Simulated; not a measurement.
**Acceptor Mg_In in InF3 (R-3c), localised or shallow**

Aim: find out where the hole of Mg_In in InF3 (R-3c) sits and how deep its level is. The trial puts the hole on a neighbouring F atom. The model is a cell of 144 host atoms with 1 In taken out and 1 Mg put in.

Calculated with an electronic-structure code; plane-wave PAW DFT, PBE0; relaxation of all atoms of a supercell.

In doubt: the hybrid run may have settled on a false gap or state (step 2), so the values of those runs are not to be relied on.

## 1. The starting structure

The cell holds 144 atoms: 35 In, 108 F and 1 Mg. Its edges and angles: a = 16.181 Å, b = 16.181 Å, c = 11.500 Å, α = 62.0°, β = 62.0°, γ = 60.0°. It derives from InF3 (space group R-3c). Nearest the centre at fractional (0.583, 0.465, 0.375): F72 at 0.12 Å, In66 at 2.32 Å, Mg121 at 2.32 Å, F71 at 2.91 Å, F78 at 2.91 Å, F115 at 2.92 Å, F68 at 2.92 Å, F70 at 3.02 Å.

Screening for the image-charge correction: ε∞ = (2.34, 2.34, 2.39), ε0 = (6.02, 6.02, 6.89), computed on the host (DFPT, PBEsol).

The cell's shortest repeat is 11.5 Å.

The centre named in tables marks the trial (one F atom next to the defect), and distances without another origin count from it. The distances above are those of the displaced start.

## 2. Relaxation with the hole, PBE0

Semilocal functionals spread an added carrier through self-interaction, so the relaxation is made with exact exchange mixed in. The share of exact exchange was chosen, not fitted; 1/ε∞ of the host is 0.42. To give the hole a place, the spin starts on one F atom next to the defect, with the atom or atoms nearest to it pushed away. The total moment is locked to that of one carrier.

The input, q0_M1_trap.hrelax/input.yaml:

```yaml
crystal:
  lattice:
    - [-8.09030904, 14.01282631, 0.0]
    - [-16.18061808, 0.0, 0.0]
    - [-5.39353936, 3.1139614, 9.66800455]
  atoms:
    - { symbol: In, position: [0.0, 0.0, 0.0] }
    - { symbol: In, position: [0.166667, 0.166667, 0.25] }
[... 21 atom lines left out ...]
    - { symbol: F, position: [0.25, 0.45778, 0.375] }
[... 5 atom lines left out ...]
    - { symbol: F, position: [0.291114, 0.416667, 0.625] }
    - { symbol: F, position: [0.208886, 0.624447, 0.625] }
[... 8 atom lines left out ...]
    - { symbol: F, position: [0.25, 0.791114, 0.375] }
[... 5 atom lines left out ...]
    - { symbol: F, position: [0.291114, 0.75, 0.625] }
[... 8 atom lines left out ...]
    - { symbol: F, position: [0.54222, 0.291114, 0.125] }
[... 2 atom lines left out ...]
    - { symbol: In, position: [0.5, 0.166667, 0.75] }
[... 2 atom lines left out ...]
    - { symbol: F, position: [0.416667, 0.208886, 0.625] }
    - { symbol: F, position: [0.624447, 0.083333, 0.625] }
    - { symbol: F, position: [0.54222, 0.291114, 0.625] }
[... 2 atom lines left out ...]
    - { symbol: In, position: [0.492436, 0.503339, 0.237795] }
    - { symbol: F, position: [0.45778, 0.375553, 0.375] }
    - { symbol: F, position: [0.375553, 0.583333, 0.375] }
    - { symbol: F, position: [0.416667, 0.54222, 0.125] }
    - { symbol: F, position: [0.624447, 0.416667, 0.125] }
    - { symbol: F, position: [0.54222, 0.624447, 0.125] }
    - { symbol: F, position: [0.583333, 0.45778, 0.375], spin: 1.0 }
    - { symbol: In, position: [0.333333, 0.333333, 0.5] }
    - { symbol: In, position: [0.5, 0.5, 0.75] }
    - { symbol: F, position: [0.45778, 0.375553, 0.875] }
[... 1 atom line left out ...]
    - { symbol: F, position: [0.416667, 0.54222, 0.625] }
    - { symbol: F, position: [0.624447, 0.416667, 0.625] }
    - { symbol: F, position: [0.54222, 0.624447, 0.625] }
[... 2 atom lines left out ...]
    - { symbol: In, position: [0.5, 0.833333, 0.25] }
    - { symbol: F, position: [0.45778, 0.708886, 0.375] }
[... 2 atom lines left out ...]
    - { symbol: F, position: [0.624447, 0.75, 0.125] }
[... 1 atom line left out ...]
    - { symbol: F, position: [0.583333, 0.791114, 0.375] }
    - { symbol: In, position: [0.333333, 0.666667, 0.5] }
[... 8 atom lines left out ...]
    - { symbol: In, position: [0.833333, 0.166667, 0.25] }
[... 1 atom line left out ...]
    - { symbol: F, position: [0.708886, 0.25, 0.375] }
    - { symbol: F, position: [0.75, 0.208886, 0.125] }
[... 1 atom line left out ...]
    - { symbol: F, position: [0.875553, 0.291114, 0.125] }
[... 5 atom lines left out ...]
    - { symbol: F, position: [0.75, 0.208886, 0.625] }
[... 3 atom lines left out ...]
    - { symbol: In, position: [0.666667, 0.333333, 0.0] }
    - { symbol: In, position: [0.833333, 0.5, 0.25] }
    - { symbol: F, position: [0.791114, 0.375553, 0.375] }
    - { symbol: F, position: [0.708886, 0.583333, 0.375] }
    - { symbol: F, position: [0.75, 0.54222, 0.125] }
    - { symbol: F, position: [0.95778, 0.416667, 0.125] }
    - { symbol: F, position: [0.875553, 0.624447, 0.125] }
    - { symbol: F, position: [0.916667, 0.45778, 0.375] }
    - { symbol: Mg, position: [0.674231, 0.320971, 0.512205] }
[... 2 atom lines left out ...]
    - { symbol: F, position: [0.708886, 0.583333, 0.875] }
[... 4 atom lines left out ...]
    - { symbol: In, position: [0.666667, 0.666667, 0.0] }
[... 7 atom lines left out ...]
    - { symbol: In, position: [0.666667, 0.666667, 0.5] }
[... 6 atom lines left out ...]
    - { symbol: F, position: [0.916667, 0.791114, 0.875] }
  host:
    repeats: [3, 3, 2]
    atoms:
      - { symbol: In, position: [0.0, 0.0, 0.0] }
      - { symbol: In, position: [0.5, 0.5, 0.5] }
      # ... 6 more atoms of the perfect host
basis:
  ecutwfc: 420
  xc_grid: 2
hamiltonian:
  xc: pbe0
kpoints:
  mp_grid: { grid: [1, 1, 1] }
magnetization:
  spin_polarized: true
  initial_magnetization: 1
  spin_locking: { lock_magnetization: hard }
scf:
  occupations: { method: fixed }
  max_iter: 100
output:
  forces: true
  charged_corrections:
    epsilon: [2.34, 2.34, 2.39]
    static_epsilon: [6.02, 6.02, 6.89]
    defect_position: [0.583333, 0.465236, 0.375]
relax:
  f_tol: 0.03
  max_steps: 45
  random_displacement: { amplitude: 0.04, seed: 6743 }
checkpoint:
  write: "../q0_M1_trap.hrelax.run"
  compress: false
  write_wavefunctions: true
  write_every: 100000
```

Run with:

```console
> dft run input.yaml --threads 32 --pin off --max-ram 131891MiB --backend cuda --events-out ev --progress --plain --runs-dir out
```

Numbers of over 12 decimals in the logs are rounded to 6 here.

Log:

```text
[... repeated set-up lines and file paths are left out, and long positions are rounded to six places ...]
Engine: dft, aarch64-unknown-linux-gnu
Pseudopotentials: kind: paw
Pseudopotential: In, paw, valence charge 13, recommended cutoff 420 eV (normal), In.paw
Pseudopotential: F, paw, valence charge 7, recommended cutoff 420 eV (normal), F.paw
Pseudopotential: Mg, paw, valence charge 10, recommended cutoff 420 eV (normal), Mg.paw
Functional definition: PBE0
  parameter a = 0.25
  parameter kappa = 0.804
  parameter beta = 0.066725
  exchange = (1 - a)*pbe_x(kappa = kappa, mu = beta*pi^2/3) + a*exact_x
  correlation = pbe_c(beta = beta)
davidson cushion auto → on  (no smearing: the cushion is to keep the highest requested band from converging to the state above it; pin scf.eigensolver.cushion to override)
[...]
Crystal: 144 atoms, lattice volume = 2192.087 Å³
Basis set: ecut = 420 eV, 42811 PW (Γ), exchange–correlation on 240×240×160 points (8 copies of the dense FFT grid, shifted against one another)
Bands: 755, of which v1, the nominal top of the filled ones, is band 611 counted from 1 (610 counted from 0)
Symmetry: 1 space group operations
k-points: 1
Non-local potential: In, projectors of the file, l = 0: 2, l = 1: 2, l = 2: 2, l = 3: 2
Non-local potential: F, projectors of the file, l = 0: 2, l = 1: 2, l = 2: 1
Non-local potential: Mg, projectors of the file, l = 0: 3, l = 1: 2, l = 2: 1
PAW form: soft (Blöchl's): semilocal exchange-correlation on the pseudo side does not see the compensation charge
PAW frozen core: In, regenerated for the run's functional, and the local potential with it (the file was generated under x = pbe(κ = 0.804, μ = 0.219515), c = pbe(β = 0.066725))
PAW frozen core: F, regenerated for the run's functional, and the local potential with it (the file was generated under x = pbe(κ = 0.804, μ = 0.219515), c = pbe(β = 0.066725))
PAW frozen core: Mg, regenerated for the run's functional, and the local potential with it (the file was generated under x = pbe(κ = 0.804, μ = 0.219515), c = pbe(β = 0.066725))
PAW one-centre angular grid: In, 590 points (default); XC on 64 Gauss nodes
PAW one-centre angular grid: F, 110 points (default); XC on 64 Gauss nodes
PAW one-centre angular grid: Mg, 110 points (default); XC on 64 Gauss nodes
Initial density: superposition of atomic densities (chi_scale 0.1, normalization cell, long waves kept (reshape's long-wave potential 0.26 eV rms))
Starting moments: Σ|m| = 1 μB on 1 of 144 sites
Initial wavefunctions: pseudopotential atomic-orbital guess
[...]
Functional: x = pbe(κ = 0.804, μ = 0.219515), c = pbe(β = 0.066725), warm-up for x = 0.75 pbe(κ = 0.804, μ = 0.219515) + 0.25 exact, c = pbe(β = 0.066725)
iter 1 solved again at ethr=1.44e-2 eV; its pass at ethr=1.00e-1 eV (dr2=1.76e2 eV) is discarded
SCF iter   1: F=—  HF=-285277.113540 eV  |Δ(HF+E_count)|=         —  Δρ=5.26e-2 (↑5.14e-2 ↓5.26e-2)  dr2=1.72e2  dr2_m=6.32e-1  M=1.000 μB ∫|m|=1.166 μB  Hψ=8005
preconditioner: auto → none  [insulator: Δε(μ)=0.158 eV  Ē_g=18.771 eV  n_scr=554 (ndim 8)  ℏωp=27.6 eV  f_vac=0.144]
SCF iter   2: F=—  HF=-285221.343556 eV  |Δ(HF+E_count)|=    5.58e1  Δρ=3.09e-2 (↑2.36e-2 ↓3.09e-2)  dr2=4.36e1  dr2_m=1.97e0  M=1.000 μB ∫|m|=1.172 μB  Hψ=3578
[...]
SCF iter  89: F=-285207.968401 eV  HF=-285207.968401 eV  |Δ(HF+E_count)|=   2.55e-8  Δρ=1.39e-6 (↑5.99e-7 ↓1.39e-6)  dr2=2.20e-8  dr2_m=8.59e-9  M=1.000 μB ∫|m|=1.088 μB  Hψ=3331
SCF 1 converged in 89 iterations: F = -285207.968401 eV  dr2 = 2.20e-8
  greatest PAW one-centre occupation: 1.000 electrons in one spin orbital (limit 2), on the Mg atom at site 120 (counted from 0), in its partial waves of l = 0
the semilocal start has a gap of 0.001 eV: under exact exchange another state, often on complex orbitals, can lie lower than the one that it leads to. A single point with scf.lower_state_search: full and scf.eigensolver.gamma_real: false can look for it
[...]
Starting moments: Σ|m| = 1 μB on 1 of 144 sites; this step starts from the density that it was given
[...]
hybrid outer 1: dexx = +1.077e0 eV, tail = 1.66e-3 eV
[...]
hybrid outer 1: dexx = +2.623e1 eV, tail = 5.29e-2 eV
[...]
hybrid outer 1: dexx = +1.370e1 eV, tail = 2.29e-2 eV
[...]
hybrid outer 4: dexx = +3.890e-4 eV, tail = inf eV, Δε = 4.05e-3 eV (about 1.74e-3 eV left of the loop's levels), ΔF = 5.38e-3 eV/Å (tail inf)
[...]
hybrid outer 2: dexx = +6.517e-3 eV, tail = 2.62e-4 eV, Δε = 3.53e-2 eV (about 9.91e-3 eV left of the loop's levels), ΔF = 5.60e-1 eV/Å (tail 2.31e-1)
[...]
SCF 17 converged in 2 iterations: F = -285320.037734 eV  dr2 = 2.41e-9
[...]
SCF 20 converged in 10 iterations: F = -285320.184800 eV  dr2 = 9.40e-8
[...]
hybrid outer 1: dexx = +1.266e1 eV, tail = 8.10e-1 eV
[...]
hybrid outer 1: dexx = +4.800e0 eV, tail = 3.64e-1 eV
[...]
hybrid outer 4: dexx = +9.113e-7 eV, tail = 3.23e-8 eV, Δε = 2.79e-4 eV (about 8.70e-5 eV left of the loop's levels), ΔF = 9.94e-4 eV/Å (tail 6.01e-4)
[...]
hybrid outer 3: dexx = +6.450e-6 eV, tail = 2.67e-7 eV, Δε = 2.04e-3 eV (about 1.60e-4 eV left of the loop's levels), ΔF = 2.78e-2 eV/Å (tail 1.10e-2)
[...]
SCF 34 converged in 3 iterations: F = -285320.336660 eV  dr2 = 6.18e-8
[...]
SCF 36 converged in 5 iterations: F = -285320.349980 eV  dr2 = 3.04e-7
[...]
SCF 38 converged in 2 iterations: F = -285320.349984 eV  dr2 = 1.48e-9
[...]
relax step  11: F+E_penalty+E_count = -285320.34998432 eV  Δ(F+E_penalty+E_count) = -2.465e-7 eV  max|allowed force component| = 5.019e-2 eV/Å  Δτ_max = 0.0000 Å  (8 SCF iters, accepted)
[...]
Frozen-core exchange: fock
[...]
SCF 39 stopped early in 5 iterations: F = -285320.357978 eV  dr2 = 2.01e-5
[...]
hybrid outer 1: dexx = +2.162e-1 eV, tail = 6.69e-4 eV
[...]
SCF iter   1: F=—  HF=-285320.351401 eV  |Δ(HF+E_count)|=         —  Δρ=2.69e-5 (↑2.02e-5 ↓2.69e-5)  dr2=3.48e-5  dr2_m=2.64e-6  M=1.000 μB ∫|m|=1.132 μB  Hψ=3888
[...]
SCF iter   7: F=-285320.351402 eV  HF=-285320.351402 eV  |Δ(HF+E_count)|=  5.82e-10  Δρ=3.49e-7 (↑1.85e-7 ↓3.49e-7)  dr2=1.65e-9  dr2_m=8.76e-10  M=1.000 μB ∫|m|=1.132 μB sched 1.11e-12)  Hψ=3430
SCF 40 converged in 7 iterations: F = -285320.351402 eV  dr2 = 1.65e-9
[...]
hybrid outer 2: dexx = +1.242e-5 eV, tail = 1.09e-7 eV, Δε = 3.02e-3 eV (about 5.40e-5 eV left of the loop's levels), ΔF = 1.09e-1 eV/Å (tail 1.17e-2)
[...]
SCF iter   1: F=—  HF=-285320.351403 eV  |Δ(HF+E_count)|=         —  Δρ=6.82e-7 (↑5.42e-7 ↓6.82e-7)  dr2=1.04e-8  dr2_m=1.60e-9  M=1.000 μB ∫|m|=1.132 μB  Hψ=5689  reapply=2
[...]
SCF iter   2: F=-285320.351403 eV  HF=-285320.351403 eV  |Δ(HF+E_count)|=    0.00e0  Δρ=5.22e-7 (↑3.74e-7 ↓5.22e-7)  dr2=4.79e-9  dr2_m=1.14e-9  M=1.000 μB ∫|m|=1.132 μB sched 1.00e-12)  Hψ=3428
SCF 41 converged in 2 iterations: F = -285320.351403 eV  dr2 = 4.79e-9
[...]
hybrid outer 3: dexx = +3.396e-9 eV, tail = 1.36e-8 eV, Δε = 1.19e-5 eV (about 5.07e-6 eV left of the loop's levels), ΔF = 2.52e-3 eV/Å (tail 2.35e-3)
[...]
relax step  12: F+E_penalty+E_count = -285320.35140283 eV  Δ(F+E_penalty+E_count) = -1.419e-3 eV  max|allowed force component| = 2.769e-2 eV/Å  Δτ_max = 0.0136 Å  (14 SCF iters, accepted)
hybrid SCF converged: 3 outer / 14 inner (+0 warm-up), last move |dexx| = 3.40e-9 eV, tail = 1.36e-8 eV
Magnetization: 1.0000 μB (611.0000 up, 610.0000 down)
Absolute magnetization: 1.1354 μB (∫|ρ↑−ρ↓|, with the PAW one-centre terms)
Spin contamination: 0.0059 ħ² per cell (⟨S²⟩ above its minimum at these occupations)
Per-site moments (μB) at R_I (Å): [(1.4466408334398195e-9, 0.853177), (1.0263148797331016e-7, 0.853426), (2.330587005377525e-6, 0.853426), [... 6 left out ...]
Free energy (F): -285320.351403 eV
Harris-Foulkes:  -285320.351403 eV  (|F-HF|=2.85e-9)
Internal energy: -285320.351403 eV  (E = F + TS)
E sigma→0 (E₀):  -285320.351403 eV
Fermi energy:    -0.808309 (↑ -0.816165, ↓ -0.808309) eV
--- Per-component energies (eV) ---
  E_band       = -11127.877268
  E_kinetic    = 31172.775235
  E_local      = -121330.527770  (includes V_loc(G=0)·N_el)
  E_nonlocal   = 20967.663816
  E_hartree    = 47086.000460
  E_xc         = -12354.315603
  E_vxc        = -11108.665326  (∫ρ·V_xc dr)
  E_exx        = -4588.112398  (= α·E_x^exact, valence–valence)
  E_paw        = -167002.455061  (= ΣΔE_a)
  E_vpaw       = -15825.124829  (= ΣTr[D̂ρ^β])
  E_aug_tail   = 0.224480  (compensation charges beyond the density's cutoff)
  E_ewald      = -79286.794811
  E_core_change = 15.190246  (= ΣΔE_core)
  E_smearing   = -0.000000  (= −TS)
  E_closure    = 0.000003  (closes the sum)
  Σ components = -285320.351403   (vs F -285320.351403, Δ=0.00e0)
--- Forces (eV/Å), atoms counted from 1 ---
  atom   1  In     0.00024755    -0.00067518     0.00150308
  atom   2  In    -0.00023550    -0.00121005     0.00301363
  [... 4 atoms left out ...]
  [... 138 more lines of this table ...]
  max |Σ_I F_I| component: 5.63e-5 eV/Å
--- Band table (eV) ---
  k-point 0 ↑: bands = ["-75.2649", "-40.2045", "-40.1967", "-40.1588", "-24.7175", "-23.5376", "-23.1099", "-23.0259", "-22.9950", [... rest cut ...]
  k-point 0 ↓: bands = ["-75.2666", "-40.2073", "-40.1983", "-40.1597", "-23.4505", "-23.0976", "-23.0335", "-22.9928", "-22.9567", [... rest cut ...]
  guard bands above this table: 69 of the run's 755 bands. The solve was not asked for them (output.publish_guard_bands: true or output.eigenvalues: true publishes all)
--- Relaxed structure (12 steps of the walk, 11 accepted, 0 SCFs on fresh bases) ---
  F+E_penalty+E_count = -285320.35140283 eV   max|allowed force component| = 2.769e-2 eV/Å
  atoms:
    - { symbol: In, position: [-0.002757, 0.003378, 0.003404] }
    - { symbol: In, position: [0.165936, 0.167395, 0.249604] }
    [... 4 atoms left out ...]
  [... 138 more lines of this table ...]
```

The job ended after 4.8 min (1 × NVIDIA GB200 with 32 threads of Arm Neoverse V2, shared host; peak memory 4.6 GiB; 15 min of CPU time).

Relaxation path:

| step | energy less that of the first step (eV) | largest force component (eV/Å) |
| --- | --- | --- |
| 1 | 0.0000 | 4.0170 |
| 2 | -1.8399 | 1.0670 |
| 3 | -2.2441 | 0.3026 |
| 4 | -2.3472 | 0.3006 |
| 5 | -2.4943 | 0.2432 |
| 6 | -2.4535 | 1.5280 |
| 7 | -2.5833 | 0.1651 |
| 8 | -2.6323 | 0.1628 |
| 9 | -2.6461 | 0.2233 |
| 10 | -2.6595 | 0.0519 |
| 11 | -2.6595 | 0.0502 |
| 12 | -2.6609 | 0.0277 |

Relaxation step 6 was tried and not accepted.

The atoms that moved most (Å, from the sites as typed, ahead of the random displacement, the mean shift of all atoms taken out):

| atom | dx | dy | dz | length |
| --- | --- | --- | --- | --- |
| F115 | 0.055 | -0.681 | -0.178 | 0.706 |
| F72 | -0.046 | 0.295 | -0.015 | 0.299 |
| F120 | 0.214 | -0.154 | 0.063 | 0.271 |
| F68 | -0.023 | 0.246 | 0.041 | 0.251 |
| In66 | -0.052 | 0.217 | 0.075 | 0.235 |
| Mg121 | 0.114 | -0.128 | 0.114 | 0.206 |
| F78 | 0.181 | -0.007 | 0.006 | 0.181 |
| F118 | 0.079 | -0.113 | 0.101 | 0.171 |

The moves above count from the input, in which the atoms at the trial site were already displaced.

Neighbours of Mg121 at the end:

| atom | distance (Å) |
| --- | --- |
| F63 | 1.906 |
| F109 | 1.907 |
| F78 | 1.966 |
| F100 | 1.971 |
| F115 | 2.090 |
| F72 | 2.135 |
| In58 | 3.676 |
| F62 | 3.721 |

Among the atoms that came to bonding distance: F115–F72 1.96 Å (from 2.93).

Largest moments: 0.48 μB on F72, 0.47 μB on F115 and 0.01 μB on F68. The sizes of the moments in the atoms' spheres add to about 1.0 μB, shared by 2.1 atoms in effect, 99 % of it within 3.2 Å of the largest: the carrier is localised at or next to the trial site.

## 3. The states that it is compared with

Its energy has a meaning only beside the cell without the carrier and a start that doesn't choose a site, under the same functional.

Times on 1 × NVIDIA GB200 with 32 threads of Arm Neoverse V2, shared host:

| charge | start | kind | largest moment on one atom (μB) | time |
| --- | --- | --- | --- | --- |
| −1 | small random displacements | relaxation | - | 48 s |
| 0 | small random displacements | relaxation, state in doubt | 0.48 | 5.2 min |

Distances from F72, which holds the largest moment, without and with the hole:

| atom | without (Å) | with (Å) | change (Å) |
| --- | --- | --- | --- |
| F115 | 2.81 | 1.96 | -0.85 |
| Mg121 | 2.00 | 2.14 | 0.14 |
| In66 | 2.01 | 2.29 | 0.28 |
| F78 | 2.83 | 2.77 | -0.06 |

The hole binds F72 and F115 into a pair, 2.81 Å apart without it and 1.96 Å with it.

(Part 1 of 2 ends here.)

[Logs are printed without paths, hosts, clocks, repeated set-up lines and the standing remarks that a program may print on its own settings, such as how far it seeks lower states.]

[Hosts, paths, dates, database ids (printed as entryN), source tags and the programs' standing remarks are cut or masked in the printed files.]

[For some hosts the program warned that the k-mesh of the response run may be too coarse for force constants and the static dielectric constant; such warnings are not shown here.]
